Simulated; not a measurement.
# CoO: parallel and opposed starts, part 2 of 2

Aim: find out whether CoO carries moments, and which collinear order costs least.

Plane-wave spin-polarised DFT; first run at PBEsol with U = 3.5 eV on Co d; each input names its own settings.

So far, largest site moment (μB): step 2 (start 1: ferro +) 2.59; step 3 (order 2, typed as antiferro q=(1/2,1/2,1/2) +−) 2.58; step 4 (start 3: antiferro q=(0,0,1/2) +−) 2.58; step 5 (run 4 (antiferro q=(0,1/2,0) +−)) 2.51.

### 6. Run 5 (ferro +)

Level of this step: PBEsol with U = 3.5 eV on Co d; plane-wave spin-polarised DFT, collinear, default PAW files, self-consistent single point.

An open shell under U can end in several orbital states, so this order is run again from the occupation matrices of the lowest run so far.

input.yaml

```yaml
crystal:
  lattice:
    - [-1.508, 1.508, 2.1072475377]
    - [1.508, -1.508, 2.1072475377]
    - [1.508, 1.508, -2.1072475377]
  atoms:
    - { symbol: Co, position: [0.0, 0.0, 0.0], spin: 3.0 }
    - { symbol: O, position: [0.5, 0.5, 0.0] }
magnetization:
  spin_polarized: true
kpoints:
  mp_grid: { grid: [14, 14, 14] }
hamiltonian:
  xc: pbesol
  hubbard:
    occupation_matrices:
      a0_more:
        matrix:
          - [0.9916, -0.0003, 0.0, -0.0004, 0.0]
          - [-0.0003, 0.9975, 0.0, -0.0007, 0.0]
          - [0.0, 0.0, 0.9965, 0.0, -0.0005]
          - [-0.0004, -0.0007, 0.0, 0.9971, 0.0]
          - [0.0, 0.0, -0.0005, 0.0, 0.9921]
      a0_less:
        matrix:
          - [0.199, -0.0823, 0.0, -0.124, 0.0]
          - [-0.0823, 0.3364, 0.0, 0.4179, 0.0]
          - [0.0, 0.0, 0.9617, 0.0, -0.1504]
          - [-0.124, 0.4179, 0.0, 0.6835, 0.0]
          - [0.0, 0.0, -0.1504, 0.0, 0.1919]
    sites:
      - { site: 0, l: d, u_eff: 3.5, starting_ns: [{ spin: up, occupation_matrix: a0_more }, { spin: down, occupation_matrix: a0_less }] }
    projectors: ortho-atomic
scf:
  occupations: { method: fermi_dirac, width: 0.02 }
  lower_state_search: "off"
checkpoint:
  write: ground.run
  compress: false
  write_wavefunctions: false
  write_every: 100000
```

On the command line:

```sh
dft run input.yaml --threads 4 --pin off --max-ram 8192MiB --backend cpu --events-out ev --progress --plain --runs-dir out
```

Numbers of over 12 decimals in the logs are rounded to 6 here.

The log of the run:

```text
[...]
Crystal: 2 atoms, lattice volume = 19.168 Å³
Basis set: ecut = 420 eV, 339 PW (Γ)
Bands: 17, of which v1, the nominal top of the filled ones, is band 12 counted from 1 (11 counted from 0)
Symmetry: 4 space group operations
k-points: 744 of 2744
[...]
Starting moments: Σ|m| = 3 μB on 1 of 2 sites
[...]
Per-site moments (μB) at R_I (Å): [(2.585426, 0.869240), (0.237327, 0.869240)]
Free energy (F): -5651.358644 eV
[...]
Internal energy: -5651.358644 eV  (E = F + TS)
E sigma→0 (E₀):  -5651.358644 eV
Fermi energy:    14.124179 eV
[...]
--- Specified on-site occupations, and those of the state reported ---
  electrons in the specified blocks: 7.3473 specified, 7.3127 found
[...]
Occupation matrices written to <dir>
[key lines of the parts left out:]
SCF converged after 12 iterations
Magnetization: 3.0000 μB (13.0000 up, 10.0000 down)
```

Wall time 9.1 s (4 threads of Arm Neoverse V1, shared host); peak memory 0.68 GiB; 34 s of CPU time.

The run ends ferromagnetic, with moments up to 2.59 μB.

It ends on the same state as the earlier run of this order.

### 7. Order 6, typed as antiferro q=(0,0,1/2) +−

An open shell under U can end in several orbital states, so this order is run again from the occupation matrices of the lowest run so far.

Changes to input.yaml since step 6:

```diff
@@ -4,6 +4,8 @@
     - [1.508, -1.508, 2.1072475377]
-    - [1.508, 1.508, -2.1072475377]
+    - [3.016, 3.016, -4.2144950754]
   atoms:
     - { symbol: Co, position: [0.0, 0.0, 0.0], spin: 3.0 }
+    - { symbol: Co, position: [0.0, 0.0, 0.5], spin: -3.0 }
     - { symbol: O, position: [0.5, 0.5, 0.0] }
+    - { symbol: O, position: [0.5, 0.5, 0.5] }
 magnetization:
@@ -11,3 +13,3 @@
 kpoints:
-  mp_grid: { grid: [14, 14, 14] }
+  mp_grid: { grid: [14, 14, 7] }
 hamiltonian:
@@ -32,2 +34,3 @@
       - { site: 0, l: d, u_eff: 3.5, starting_ns: [{ spin: up, occupation_matrix: a0_more }, { spin: down, occupation_matrix: a0_less }] }
+      - { site: 1, l: d, u_eff: 3.5, starting_ns: [{ spin: up, occupation_matrix: a0_less }, { spin: down, occupation_matrix: a0_more }] }
     projectors: ortho-atomic
```

The log of the run:

```text
[...]
Crystal: 4 atoms, lattice volume = 38.336 Å³
Basis set: ecut = 420 eV, 723 PW (Γ)
Bands: 32, of which v1, the nominal top of the filled ones, is band 23 counted from 1 (22 counted from 0)
Symmetry: 2 space group operations
k-points: 688 of 1372
[...]
Starting moments: Σ|m| = 6 μB on 2 of 4 sites
[...]
Free energy (F): -11302.677996 eV
[...]
Internal energy: -11302.677996 eV  (E = F + TS)
E sigma→0 (E₀):  -11302.677996 eV
Fermi energy:    14.354751 eV
[...]
--- Specified on-site occupations, and those of the state reported ---
  electrons in the specified blocks: 14.6946 specified, 14.6152 found
[...]
Occupation matrices written to <dir>
[key lines of the parts left out:]
SCF converged after 14 iterations
Magnetization: 0.0000 μB (23.0000 up, 23.0000 down)
```

It took 39 s on 4 threads; peak memory 1.5 GiB.

The run ends antiferromagnetic, with moments up to 2.58 μB, 9.82 meV an atom above the first run in free energy.

It ends on the same state as the earlier run of this order.

### 8. Start 7: antiferro q=(1/2,1/2,1/2) +−

The same order again, its shells started from the orbital state of the lowest run.

Changes to input.yaml since step 7:

```diff
@@ -2,10 +2,10 @@
   lattice:
-    - [-1.508, 1.508, 2.1072475377]
-    - [1.508, -1.508, 2.1072475377]
-    - [3.016, 3.016, -4.2144950754]
+    - [-3.016, 3.016, 4.2144950754]
+    - [0.0, 0.0, 4.2144950754]
+    - [0.0, 3.016, 0.0]
   atoms:
     - { symbol: Co, position: [0.0, 0.0, 0.0], spin: 3.0 }
-    - { symbol: Co, position: [0.0, 0.0, 0.5], spin: -3.0 }
+    - { symbol: Co, position: [0.5, 0.0, 0.0], spin: -3.0 }
+    - { symbol: O, position: [0.0, 0.5, 0.0] }
     - { symbol: O, position: [0.5, 0.5, 0.0] }
-    - { symbol: O, position: [0.5, 0.5, 0.5] }
 magnetization:
@@ -13,3 +13,3 @@
 kpoints:
-  mp_grid: { grid: [14, 14, 7] }
+  mp_grid: { grid: [7, 14, 14] }
 hamiltonian:
```

The log of the run:

```text
[...]
Crystal: 4 atoms, lattice volume = 38.336 Å³
Basis set: ecut = 420 eV, 727 PW (Γ)
Bands: 32, of which v1, the nominal top of the filled ones, is band 23 counted from 1 (22 counted from 0)
Symmetry: 4 space group operations
k-points: 400 of 1372
[...]
Starting moments: Σ|m| = 6 μB on 2 of 4 sites
[...]
Free energy (F): -11302.676764 eV
[...]
Internal energy: -11302.676764 eV  (E = F + TS)
E sigma→0 (E₀):  -11302.676764 eV
Fermi energy:    14.362322 eV
[...]
--- Specified on-site occupations, and those of the state reported ---
  electrons in the specified blocks: 14.6946 specified, 14.6152 found
[...]
Occupation matrices written to <dir>
[key lines of the parts left out:]
SCF converged after 17 iterations
Magnetization: 0.0000 μB (23.0000 up, 23.0000 down)
```

Run time: 24 s. Hardware: 4 threads; peak memory 1 GiB.

The run ends antiferromagnetic, with moments up to 2.58 μB, 10.1 meV an atom above the first run in free energy.

It ends on the same state as the earlier run of this order.

### 9. Ranking

Lowest of the starts tried; no proof of the ground state. Ranking, by row:

```
                 typed order        final state  order kept  energy over the lowest (meV an atom)  energy (meV a magnetic atom)  largest moment (μB)  net moment (μB a cell)  atoms
    antiferro q=(0,1/2,0) +-  antiferromagnetic         yes                                     0                             0                 2.51                       0      4
                     ferro +      ferromagnetic         yes                                 52.41                         104.8                2.585                       3      2
    antiferro q=(0,0,1/2) +-  antiferromagnetic         yes                                 62.23                         124.5                2.578                       0      4
antiferro q=(1/2,1/2,1/2) +-  antiferromagnetic         yes                                 62.54                         125.1                2.577                       0      4
```

### 10. Against a Heisenberg model

Couplings from a run on the lowest state (constrained moments), the nearest shells, then any above a tenth of the largest J:

```
 pair  distance (Å)  mean J (meV)  range within the shell (meV)
Co–Co          3.00          1.23                           1.7
Co–Co          3.02          1.13                           1.5
Co–Co          4.21         -7.80                             0
Co–Co          4.27         -7.73                             0
Co–Co          5.18        0.0134                         0.021
Co–Co          5.21        0.0163                         0.014
Co–Co          6.00        -0.117                             0
Co–Co          6.03        -0.135                             0
```

With E = −Σ J e·e over ordered pairs, summed pair by pair out to 9.51 Å, the orders cost (meV a magnetic atom):

```
                 typed order  self-consistent  from the couplings
    antiferro q=(0,1/2,0) +-              0.0                 0.0
                     ferro +            104.8                88.7
    antiferro q=(0,0,1/2) +-            124.5               106.6
antiferro q=(1/2,1/2,1/2) +-            125.1               107.3
```

### 11. Results

| Property | Result |
| --- | --- |
| lowest state found | antiferromagnetic (typed antiferro q=(0,1/2,0) +−) |
| largest site moment in that state | 2.51 μB |
| net moment a cell in that state | 0 μB |
| next state | ferromagnetic, 105 meV a magnetic atom higher |

In words: Of the runs that finished, the antiferromagnetic state from the start «antiferro q=(0,1/2,0) +−» lies lowest, with moments up to 2.51 μB, 105 meV a magnetic atom below the next, a ferromagnetic state. The moments on Co change by no more than 3 % between the orders, so they keep their size. The couplings rank the orders as the self-consistent runs do; the largest miss is 17.9 meV, on an order at 124 meV.

**Limits.** Only 4 distinct end states were reached, which is no proof of the ground state: further patterns and wavevectors are not in the ranking. The cell is a database entry; whether it is the phase that this substance takes at low temperature was not checked, so the results belong to this structure alone. The program's own search for lower states was off in the run that this rests on.

[Logs and program files are shortened in this print: banners, set-up blocks, solver, clock and traceback lines can be left out without a mark of their own.]

[Logs are printed without paths, hosts, clocks, repeated set-up lines and the standing remarks that a program may print on its own settings, such as how far it seeks lower states.]

[Hosts, paths, dates, database ids (printed as entryN), source tags and the programs' standing remarks are cut or masked in the printed files.]

[Where a cell is said to come from a database of computed structures, the database is the Materials Project.]
